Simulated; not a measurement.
# Gd2CuO4: which magnetic order is lowest, part 2 of 3

A self-consistent run ends on one state, which hangs on the start. Several orders of Gd2CuO4 are therefore started and their energies compared.

Plane-wave spin-polarised DFT; first run at LDA with U = 6 eV on Cu d and U = 6 eV on Gd f; each input names its own settings.

So far. Step 2 (Order 1, typed as ferro +++): The run ends ferromagnetic, with moments up to 6.84 μB; some typed moments fell under 0.15 μB. Step 3 (Start 2: ferri ++−): The run ends ferromagnetic, with moments up to 6.84 μB; some typed moments fell under 0.15 μB.

## 4. Order 3, typed as antiferro q=(0,1/2,0) +−+−+−

Level of this step: LDA with U = 6 eV on Gd f and U = 6 eV on Cu d; plane-wave spin-polarised DFT, collinear, default PAW files, self-consistent single point.

Wavevectors q are in fractions of the reciprocal vectors of the first cell as typed.

The shells start from the occupation matrices of the lowest run so far, in the hope that the orders share one orbital state.

This order needs a doubled cell of 14 atoms.

input.yaml reads:

```yaml
crystal:
  lattice:
    - [-1.945, 1.945, 5.9]
    - [3.89, -3.89, 11.8]
    - [1.945, 1.945, -5.9]
  atoms:
    - { symbol: Gd, position: [0.35, 0.175, 0.0], spin: 7.0 }
    - { symbol: Gd, position: [0.35, 0.675, 0.0], spin: -7.0 }
    - { symbol: Gd, position: [0.65, 0.325, 0.0], spin: 7.0 }
    - { symbol: Gd, position: [0.65, 0.825, 0.0], spin: -7.0 }
    - { symbol: Cu, position: [0.0, 0.0, 0.0], spin: 1.0 }
    - { symbol: Cu, position: [0.0, 0.5, 0.0], spin: -1.0 }
    - { symbol: O, position: [0.75, 0.125, 0.5] }
    - { symbol: O, position: [0.75, 0.625, 0.5] }
    - { symbol: O, position: [0.25, 0.375, 0.5] }
    - { symbol: O, position: [0.25, 0.875, 0.5] }
    - { symbol: O, position: [0.5, 0.0, 0.5] }
    - { symbol: O, position: [0.5, 0.5, 0.5] }
    - { symbol: O, position: [0.0, 0.25, 0.5] }
    - { symbol: O, position: [0.0, 0.75, 0.5] }
magnetization:
  spin_polarized: true
kpoints:
  mp_grid: { grid: [10, 5, 10] }
hamiltonian:
  xc: lda
  hubbard:
    occupation_matrices:
      a0_more:
        matrix:
          - [0.998, 0.0, 0.0, 0.0, 0.0, 0.0, 0.0]
          - [0.0, 0.998, 0.0, 0.0, 0.0, 0.0, 0.0]
          - [0.0, 0.0, 0.998, 0.0, 0.0, 0.0, 0.0]
          - [0.0, 0.0, 0.0, 0.998, 0.0, 0.0, 0.0]
          - [0.0, 0.0, 0.0, 0.0, 0.998, 0.0, 0.0]
          - [0.0, 0.0, 0.0, 0.0, 0.0, 0.998, 0.0]
          - [0.0, 0.0, 0.0, 0.0, 0.0, 0.0, 0.998]
      a0_less:
        matrix:
          - [0.0067, 0.0, 0.0, 0.0, 0.0, 0.0, 0.0]
          - [0.0, 0.0071, 0.0, 0.0, 0.0, 0.0002, 0.0]
          - [0.0, 0.0, 0.0071, 0.0, 0.0, 0.0, -0.0002]
          - [0.0, 0.0, 0.0, 0.0234, 0.0, 0.0, 0.0]
          - [0.0, 0.0, 0.0, 0.0, 0.0054, 0.0, 0.0]
          - [0.0, 0.0002, 0.0, 0.0, 0.0, 0.009, 0.0]
          - [0.0, 0.0, -0.0002, 0.0, 0.0, 0.0, 0.009]
      a1_more:
        matrix:
          - [0.998, 0.0, 0.0, 0.0, 0.0, 0.0, 0.0]
          - [0.0, 0.998, 0.0, 0.0, 0.0, 0.0, 0.0]
          - [0.0, 0.0, 0.998, 0.0, 0.0, 0.0, 0.0]
          - [0.0, 0.0, 0.0, 0.998, 0.0, 0.0, 0.0]
          - [0.0, 0.0, 0.0, 0.0, 0.998, 0.0, 0.0]
          - [0.0, 0.0, 0.0, 0.0, 0.0, 0.998, 0.0]
          - [0.0, 0.0, 0.0, 0.0, 0.0, 0.0, 0.998]
      a1_less:
        matrix:
          - [0.0067, 0.0, 0.0, 0.0, 0.0, 0.0, 0.0]
          - [0.0, 0.0071, 0.0, 0.0, 0.0, 0.0002, 0.0]
          - [0.0, 0.0, 0.0071, 0.0, 0.0, 0.0, -0.0002]
          - [0.0, 0.0, 0.0, 0.0234, 0.0, 0.0, 0.0]
          - [0.0, 0.0, 0.0, 0.0, 0.0054, 0.0, 0.0]
          - [0.0, 0.0002, 0.0, 0.0, 0.0, 0.009, 0.0]
          - [0.0, 0.0, -0.0002, 0.0, 0.0, 0.0, 0.009]
      a2_more:
        matrix:
          - [0.9739, 0.0, 0.0, 0.0, 0.0]
          - [0.0, 0.9955, 0.0, 0.0, 0.0]
          - [0.0, 0.0, 0.9955, 0.0, 0.0]
          - [0.0, 0.0, 0.0, 0.8132, 0.0]
          - [0.0, 0.0, 0.0, 0.0, 0.9967]
      a2_less:
        matrix:
          - [0.9739, 0.0, 0.0, 0.0, 0.0]
          - [0.0, 0.9955, 0.0, 0.0, 0.0]
          - [0.0, 0.0, 0.9955, 0.0, 0.0]
          - [0.0, 0.0, 0.0, 0.8129, 0.0]
          - [0.0, 0.0, 0.0, 0.0, 0.9967]
    sites:
      - { site: 0, l: f, u_eff: 6.0, starting_ns: [{ spin: up, occupation_matrix: a0_more }, { spin: down, occupation_matrix: a0_less }] }
      - { site: 1, l: f, u_eff: 6.0, starting_ns: [{ spin: up, occupation_matrix: a0_less }, { spin: down, occupation_matrix: a0_more }] }
      - { site: 2, l: f, u_eff: 6.0, starting_ns: [{ spin: up, occupation_matrix: a1_more }, { spin: down, occupation_matrix: a1_less }] }
      - { site: 3, l: f, u_eff: 6.0, starting_ns: [{ spin: up, occupation_matrix: a1_less }, { spin: down, occupation_matrix: a1_more }] }
      - { site: 4, l: d, u_eff: 6.0, starting_ns: [{ spin: up, occupation_matrix: a2_more }, { spin: down, occupation_matrix: a2_less }] }
      - { site: 5, l: d, u_eff: 6.0, starting_ns: [{ spin: up, occupation_matrix: a2_less }, { spin: down, occupation_matrix: a2_more }] }
    projectors: ortho-atomic
scf:
  occupations: { method: fermi_dirac, width: 0.05 }
  lower_state_search: "off"
checkpoint:
  write: ground.run
  compress: false
  write_wavefunctions: false
  write_every: 100000
```

Started as:

```
> dft run input.yaml --threads 4 --pin off --max-ram 8192MiB --backend cpu --events-out ev --progress --plain --runs-dir out
```

Numbers of over 12 decimals in the logs are rounded to 6 here.

The log of the run:

```text
[...]
Crystal: 14 atoms, lattice volume = 178.559 Å³
Basis set: ecut = 420 eV, 3501 PW (Γ), FFT grids on a1+a3, a2+2a3, a3
Bands: 113, of which v1, the nominal top of the filled ones, is band 79 counted from 1 (78 counted from 0)
Symmetry: 2 space group operations
[...]
k-points: 141 of 500 (time reversal used)
[...]
Free energy (F): -54075.034990 eV
[...]
Internal energy: -54075.020959 eV  (E = F + TS)
E sigma→0 (E₀):  -54075.027974 eV
Entropy (-TS):   -0.014031 eV (-1.002 meV/atom)
Fermi energy:    11.692656 eV
[...]
--- Specified on-site occupations, and those of the state reported ---
  electrons in the specified blocks: 47.3134 specified, 47.3372 found
[...]
and 4 further, of a largest change up to 0.0001
Occupation matrices written to <dir>
[key lines of the parts left out:]
SCF converged after 18 iterations
Magnetization: 0.0000 μB (79.0000 up, 79.0000 down)
```

Elapsed: 4.7 min, on 4 threads of Arm Neoverse N1, shared host; peak memory 3.9 GiB.

Site moment by atom:

| atom | site moment (μB) |
| --- | --- |
| Gd1 | 6.84 |
| Gd2 | -6.84 |
| Gd3 | 6.84 |
| Gd4 | -6.84 |
| Cu5 | 0.00 |
| Cu6 | 0.00 |
| O7 | -0.02 |
| O8 | 0.02 |
| O9 | -0.02 |
| O10 | 0.02 |
| O11 | 0.00 |
| O12 | 0.00 |
| O13 | -0.01 |
| O14 | 0.01 |

The run ends antiferromagnetic, with moments up to 6.84 μB; some typed moments fell under 0.15 μB, 0.229 meV an atom below the first run in free energy.

## 5. Run 4 (antiferro q=(0,0,1/2) +−+−−+)

The density is converged from the given moments; the state reached depends on that start.

To compare like with like, the orbital state of the lowest run so far is carried over.

This order needs a doubled cell of 14 atoms.

This run holds the same structure in another cell (b 13.019 → 6.510 Å, c 6.510 → 13.019 Å).

input.yaml reads:

```yaml
crystal:
  lattice:
    - [-1.945, 1.945, 5.9]
    - [1.945, -1.945, 5.9]
    - [3.89, 3.89, -11.8]
  atoms:
    - { symbol: Gd, position: [0.35, 0.35, 0.0], spin: 7.0 }
    - { symbol: Gd, position: [0.35, 0.35, 0.5], spin: -7.0 }
    - { symbol: Gd, position: [0.65, 0.65, 0.0], spin: 7.0 }
    - { symbol: Gd, position: [0.65, 0.65, 0.5], spin: -7.0 }
    - { symbol: Cu, position: [0.0, 0.0, 0.0], spin: -1.0 }
    - { symbol: Cu, position: [0.0, 0.0, 0.5], spin: 1.0 }
    - { symbol: O, position: [0.75, 0.25, 0.25] }
    - { symbol: O, position: [0.75, 0.25, 0.75] }
    - { symbol: O, position: [0.25, 0.75, 0.25] }
    - { symbol: O, position: [0.25, 0.75, 0.75] }
    - { symbol: O, position: [0.5, 0.0, 0.25] }
    - { symbol: O, position: [0.5, 0.0, 0.75] }
    - { symbol: O, position: [0.0, 0.5, 0.25] }
    - { symbol: O, position: [0.0, 0.5, 0.75] }
magnetization:
  spin_polarized: true
kpoints:
  mp_grid: { grid: [10, 10, 5] }
hamiltonian:
  xc: lda
  hubbard:
    occupation_matrices:
      a0_more:
        matrix:
          - [0.998, 0.0, 0.0, 0.0, 0.0, 0.0, 0.0]
          - [0.0, 0.998, 0.0, 0.0, 0.0, 0.0, 0.0]
          - [0.0, 0.0, 0.998, 0.0, 0.0, 0.0, 0.0]
          - [0.0, 0.0, 0.0, 0.998, 0.0, 0.0, 0.0]
          - [0.0, 0.0, 0.0, 0.0, 0.998, 0.0, 0.0]
          - [0.0, 0.0, 0.0, 0.0, 0.0, 0.998, 0.0]
          - [0.0, 0.0, 0.0, 0.0, 0.0, 0.0, 0.998]
      a0_less:
        matrix:
          - [0.0067, 0.0, 0.0, 0.0, 0.0, 0.0, 0.0]
          - [0.0, 0.0071, 0.0, -0.0001, 0.0, 0.0002, 0.0]
          - [0.0, 0.0, 0.0071, 0.0, 0.0, 0.0, -0.0002]
          - [0.0, -0.0001, 0.0, 0.0235, 0.0, 0.0, 0.0]
          - [0.0, 0.0, 0.0, 0.0, 0.0054, 0.0, 0.0]
          - [0.0, 0.0002, 0.0, 0.0, 0.0, 0.009, 0.0]
          - [0.0, 0.0, -0.0002, 0.0, 0.0, 0.0, 0.0091]
      a1_more:
        matrix:
          - [0.998, 0.0, 0.0, 0.0, 0.0, 0.0, 0.0]
          - [0.0, 0.998, 0.0, 0.0, 0.0, 0.0, 0.0]
          - [0.0, 0.0, 0.998, 0.0, 0.0, 0.0, 0.0]
          - [0.0, 0.0, 0.0, 0.998, 0.0, 0.0, 0.0]
          - [0.0, 0.0, 0.0, 0.0, 0.998, 0.0, 0.0]
          - [0.0, 0.0, 0.0, 0.0, 0.0, 0.998, 0.0]
          - [0.0, 0.0, 0.0, 0.0, 0.0, 0.0, 0.998]
      a1_less:
        matrix:
          - [0.0067, 0.0, 0.0, 0.0, 0.0, 0.0, 0.0]
          - [0.0, 0.0071, 0.0, -0.0001, 0.0, 0.0002, 0.0]
          - [0.0, 0.0, 0.0071, 0.0, 0.0, 0.0, -0.0002]
          - [0.0, -0.0001, 0.0, 0.0235, 0.0, 0.0, 0.0]
          - [0.0, 0.0, 0.0, 0.0, 0.0054, 0.0, 0.0]
          - [0.0, 0.0002, 0.0, 0.0, 0.0, 0.009, 0.0]
          - [0.0, 0.0, -0.0002, 0.0, 0.0, 0.0, 0.0091]
      a2_more:
        matrix:
          - [0.974, 0.0, 0.0, 0.0, 0.0]
          - [0.0, 0.9956, 0.0, 0.0, 0.0]
          - [0.0, 0.0, 0.9956, 0.0, 0.0]
          - [0.0, 0.0, 0.0, 0.8122, 0.0]
          - [0.0, 0.0, 0.0, 0.0, 0.9967]
      a2_less:
        matrix:
          - [0.974, 0.0, 0.0, 0.0, 0.0]
          - [0.0, 0.9956, 0.0, 0.0, 0.0]
          - [0.0, 0.0, 0.9956, 0.0, 0.0]
          - [0.0, 0.0, 0.0, 0.8121, 0.0]
          - [0.0, 0.0, 0.0, 0.0, 0.9967]
    sites:
      - { site: 0, l: f, u_eff: 6.0, starting_ns: [{ spin: up, occupation_matrix: a0_more }, { spin: down, occupation_matrix: a0_less }] }
      - { site: 1, l: f, u_eff: 6.0, starting_ns: [{ spin: up, occupation_matrix: a0_less }, { spin: down, occupation_matrix: a0_more }] }
      - { site: 2, l: f, u_eff: 6.0, starting_ns: [{ spin: up, occupation_matrix: a1_more }, { spin: down, occupation_matrix: a1_less }] }
      - { site: 3, l: f, u_eff: 6.0, starting_ns: [{ spin: up, occupation_matrix: a1_less }, { spin: down, occupation_matrix: a1_more }] }
      - { site: 4, l: d, u_eff: 6.0, starting_ns: [{ spin: up, occupation_matrix: a2_less }, { spin: down, occupation_matrix: a2_more }] }
      - { site: 5, l: d, u_eff: 6.0, starting_ns: [{ spin: up, occupation_matrix: a2_more }, { spin: down, occupation_matrix: a2_less }] }
    projectors: ortho-atomic
scf:
  occupations: { method: fermi_dirac, width: 0.05 }
  lower_state_search: "off"
checkpoint:
  write: ground.run
  compress: false
  write_wavefunctions: false
  write_every: 100000
```

The log of the run:

```text
[...]
Free energy (F): -54075.094035 eV
[...]
Internal energy: -54075.089464 eV  (E = F + TS)
E sigma→0 (E₀):  -54075.091750 eV
Entropy (-TS):   -0.004570 eV (-0.326 meV/atom)
Fermi energy:    11.822332 eV
[...]
--- Specified on-site occupations, and those of the state reported ---
  electrons in the specified blocks: 47.3118 specified, 47.1643 found
[...]
and 4 further, of a largest change up to 0.0002
Occupation matrices written to <dir>
[key lines of the parts left out:]
SCF converged after 24 iterations
Magnetization: 0.0000 μB (79.0000 up, 79.0000 down)
```

Elapsed: 5.6 min, on 4 threads; peak memory 6.3 GiB.

The program warns that the typed orbital occupations were not kept in this run.

The run ends antiferromagnetic, with moments up to 6.84 μB, 4.45 meV an atom below the first run in free energy.

## 6. Start 5: antiferro q=(1/2,1/2,1/2) +−+−+−

To compare like with like, the orbital state of the lowest run so far is carried over.

The cell is doubled to 14 atoms to hold this order.

This run holds the same structure in another cell (a 6.510 → 13.019 Å, b 6.510 → 11.800 Å, c 13.019 → 3.890 Å, α 145.2 → 90.0°, β 145.2 → 72.6°, γ 50.0 → 25.0°).

input.yaml reads:

```yaml
crystal:
  lattice:
    - [-3.89, 3.89, 11.8]
    - [0.0, 0.0, 11.8]
    - [0.0, 3.89, 0.0]
  atoms:
    - { symbol: Gd, position: [0.0, 0.35, 0.0], spin: 7.0 }
    - { symbol: Gd, position: [0.5, 0.35, 0.0], spin: -7.0 }
    - { symbol: Gd, position: [0.0, 0.65, 0.0], spin: 7.0 }
    - { symbol: Gd, position: [0.5, 0.65, 0.0], spin: -7.0 }
    - { symbol: Cu, position: [0.0, 0.0, 0.0], spin: 1.0 }
    - { symbol: Cu, position: [0.5, 0.0, 0.0], spin: -1.0 }
    - { symbol: O, position: [0.0, 0.25, 0.5] }
    - { symbol: O, position: [0.5, 0.25, 0.5] }
    - { symbol: O, position: [0.5, 0.75, 0.5] }
    - { symbol: O, position: [0.0, 0.75, 0.5] }
    - { symbol: O, position: [0.0, 0.0, 0.5] }
    - { symbol: O, position: [0.5, 0.0, 0.5] }
    - { symbol: O, position: [0.5, 0.5, 0.5] }
    - { symbol: O, position: [0.0, 0.5, 0.5] }
magnetization:
  spin_polarized: true
kpoints:
  mp_grid: { grid: [5, 10, 10] }
hamiltonian:
  xc: lda
  hubbard:
    occupation_matrices:
      a0_more:
        matrix:
          - [0.998, 0.0, 0.0, 0.0, 0.0, 0.0, 0.0]
          - [0.0, 0.998, 0.0, 0.0, 0.0, 0.0, 0.0]
          - [0.0, 0.0, 0.998, 0.0, 0.0, 0.0, 0.0]
          - [0.0, 0.0, 0.0, 0.998, 0.0, 0.0, 0.0]
          - [0.0, 0.0, 0.0, 0.0, 0.998, 0.0, 0.0]
          - [0.0, 0.0, 0.0, 0.0, 0.0, 0.998, 0.0]
          - [0.0, 0.0, 0.0, 0.0, 0.0, 0.0, 0.998]
      a0_less:
        matrix:
          - [0.0067, 0.0, 0.0, 0.0, 0.0, 0.0, 0.0]
          - [0.0, 0.0072, 0.0, 0.0, 0.0, 0.0002, 0.0]
          - [0.0, 0.0, 0.0072, 0.0, 0.0, 0.0, -0.0002]
          - [0.0, 0.0, 0.0, 0.0236, 0.0, 0.0, 0.0]
          - [0.0, 0.0, 0.0, 0.0, 0.0054, 0.0, 0.0]
          - [0.0, 0.0002, 0.0, 0.0, 0.0, 0.0091, 0.0]
          - [0.0, 0.0, -0.0002, 0.0, 0.0, 0.0, 0.0091]
      a1_more:
        matrix:
          - [0.998, 0.0, 0.0, 0.0, 0.0, 0.0, 0.0]
          - [0.0, 0.998, 0.0, 0.0, 0.0, 0.0, 0.0]
          - [0.0, 0.0, 0.998, 0.0, 0.0, 0.0, 0.0]
          - [0.0, 0.0, 0.0, 0.998, 0.0, 0.0, 0.0]
          - [0.0, 0.0, 0.0, 0.0, 0.998, 0.0, 0.0]
          - [0.0, 0.0, 0.0, 0.0, 0.0, 0.998, 0.0]
          - [0.0, 0.0, 0.0, 0.0, 0.0, 0.0, 0.998]
      a1_less:
        matrix:
          - [0.0067, 0.0, 0.0, 0.0, 0.0, 0.0, 0.0]
          - [0.0, 0.0072, 0.0, 0.0, 0.0, 0.0002, 0.0]
          - [0.0, 0.0, 0.0072, 0.0, 0.0, 0.0, -0.0002]
          - [0.0, 0.0, 0.0, 0.0236, 0.0, 0.0, 0.0]
          - [0.0, 0.0, 0.0, 0.0, 0.0054, 0.0, 0.0]
          - [0.0, 0.0002, 0.0, 0.0, 0.0, 0.0091, 0.0]
          - [0.0, 0.0, -0.0002, 0.0, 0.0, 0.0, 0.0091]
      a2_more:
        matrix:
          - [0.9777, 0.0, 0.0, 0.0, 0.0001]
          - [0.0, 0.9962, 0.0001, 0.0, 0.0]
          - [0.0, 0.0001, 0.9962, 0.0, 0.0]
          - [0.0, 0.0, 0.0, 0.9578, 0.0]
          - [0.0001, 0.0, 0.0, 0.0, 0.997]
      a2_less:
        matrix:
          - [0.9756, 0.0, 0.0, 0.0, -0.0001]
          - [0.0, 0.9959, -0.0001, 0.0, 0.0]
          - [0.0, -0.0001, 0.9959, 0.0, 0.0]
          - [0.0, 0.0, 0.0, 0.5715, 0.0]
          - [-0.0001, 0.0, 0.0, 0.0, 0.997]
    sites:
      - { site: 0, l: f, u_eff: 6.0, starting_ns: [{ spin: up, occupation_matrix: a0_more }, { spin: down, occupation_matrix: a0_less }] }
      - { site: 1, l: f, u_eff: 6.0, starting_ns: [{ spin: up, occupation_matrix: a0_less }, { spin: down, occupation_matrix: a0_more }] }
      - { site: 2, l: f, u_eff: 6.0, starting_ns: [{ spin: up, occupation_matrix: a1_more }, { spin: down, occupation_matrix: a1_less }] }
      - { site: 3, l: f, u_eff: 6.0, starting_ns: [{ spin: up, occupation_matrix: a1_less }, { spin: down, occupation_matrix: a1_more }] }
      - { site: 4, l: d, u_eff: 6.0, starting_ns: [{ spin: up, occupation_matrix: a2_more }, { spin: down, occupation_matrix: a2_less }] }
      - { site: 5, l: d, u_eff: 6.0, starting_ns: [{ spin: up, occupation_matrix: a2_less }, { spin: down, occupation_matrix: a2_more }] }
    projectors: ortho-atomic
scf:
  occupations: { method: fermi_dirac, width: 0.05 }
  lower_state_search: "off"
checkpoint:
  write: ground.run
  compress: false
  write_wavefunctions: false
  write_every: 100000
```

The log of the run:

```text
[...]
Crystal: 14 atoms, lattice volume = 178.559 Å³
Basis set: ecut = 420 eV, 3527 PW (Γ)
Bands: 113, of which v1, the nominal top of the filled ones, is band 79 counted from 1 (78 counted from 0)
Symmetry: 8 space group operations
k-points: 93 of 500
[...]
Starting moments: Σ|m| = 30 μB on 6 of 14 sites
[...]
Free energy (F): -54075.039207 eV
[...]
Internal energy: -54075.025653 eV  (E = F + TS)
E sigma→0 (E₀):  -54075.032430 eV
Entropy (-TS):   -0.013555 eV (-0.968 meV/atom)
Fermi energy:    11.703011 eV
[...]
--- Specified on-site occupations, and those of the state reported ---
  electrons in the specified blocks: 47.1388 specified, 47.3393 found
[...]
and 4 further, of a largest change up to 0.0000
Occupation matrices written to <dir>
[key lines of the parts left out:]
SCF converged after 30 iterations
Magnetization: 0.0000 μB (79.0000 up, 79.0000 down)
```

Run time: 2.8 min. Hardware: 4 threads; peak memory 3 GiB; 11 min of CPU time.

The run ends antiferromagnetic, with moments up to 6.84 μB; some typed moments fell under 0.15 μB, 0.531 meV an atom below the first run in free energy.

## 7. Run 6 (antiferro q=(1/2,1/2,1/2) +−+−−+)

The shells start from the occupation matrices of the lowest run so far, in the hope that the orders share one orbital state.

This order needs a doubled cell of 14 atoms.

input.yaml, as its differences from that of step 6:

```diff
@@ -10,4 +10,4 @@
     - { symbol: Gd, position: [0.5, 0.65, 0.0], spin: -7.0 }
-    - { symbol: Cu, position: [0.0, 0.0, 0.0], spin: 1.0 }
-    - { symbol: Cu, position: [0.5, 0.0, 0.0], spin: -1.0 }
+    - { symbol: Cu, position: [0.0, 0.0, 0.0], spin: -1.0 }
+    - { symbol: Cu, position: [0.5, 0.0, 0.0], spin: 1.0 }
     - { symbol: O, position: [0.0, 0.25, 0.5] }
@@ -83,4 +83,4 @@
       - { site: 3, l: f, u_eff: 6.0, starting_ns: [{ spin: up, occupation_matrix: a1_less }, { spin: down, occupation_matrix: a1_more }] }
-      - { site: 4, l: d, u_eff: 6.0, starting_ns: [{ spin: up, occupation_matrix: a2_more }, { spin: down, occupation_matrix: a2_less }] }
-      - { site: 5, l: d, u_eff: 6.0, starting_ns: [{ spin: up, occupation_matrix: a2_less }, { spin: down, occupation_matrix: a2_more }] }
+      - { site: 4, l: d, u_eff: 6.0, starting_ns: [{ spin: up, occupation_matrix: a2_less }, { spin: down, occupation_matrix: a2_more }] }
+      - { site: 5, l: d, u_eff: 6.0, starting_ns: [{ spin: up, occupation_matrix: a2_more }, { spin: down, occupation_matrix: a2_less }] }
     projectors: ortho-atomic
```

The log of the run:

```text
[...]
Crystal: 14 atoms, lattice volume = 178.559 Å³
Basis set: ecut = 420 eV, 3527 PW (Γ)
Bands: 113, of which v1, the nominal top of the filled ones, is band 79 counted from 1 (78 counted from 0)
Symmetry: 8 space group operations
k-points: 93 of 500
[...]
Starting moments: Σ|m| = 30 μB on 6 of 14 sites
[...]
Free energy (F): -54075.039207 eV
[...]
Internal energy: -54075.025655 eV  (E = F + TS)
E sigma→0 (E₀):  -54075.032431 eV
Entropy (-TS):   -0.013552 eV (-0.968 meV/atom)
Fermi energy:    11.703066 eV
[...]
--- Specified on-site occupations, and those of the state reported ---
  electrons in the specified blocks: 47.1388 specified, 47.3393 found
[...]
and 4 further, of a largest change up to 0.0000
Occupation matrices written to <dir>
[key lines of the parts left out:]
SCF converged after 24 iterations
Magnetization: 0.0000 μB (79.0000 up, 79.0000 down)
```

Elapsed: 2.3 min, on 4 threads; peak memory 3 GiB.

The run ends antiferromagnetic, with moments up to 6.84 μB; some typed moments fell under 0.15 μB, 0.531 meV an atom below the first run in free energy.

[end of part 2 of 3]

[Logs and program files are shortened in this print: banners, set-up blocks, solver, clock and traceback lines can be left out without a mark of their own.]

[Logs are printed without paths, hosts, clocks, repeated set-up lines and the standing remarks that a program may print on its own settings, such as how far it seeks lower states.]

[Hosts, paths, dates, database ids (printed as entryN), source tags and the programs' standing remarks are cut or masked in the printed files.]

[Where a cell is said to come from a database of computed structures, the database is the Materials Project.]
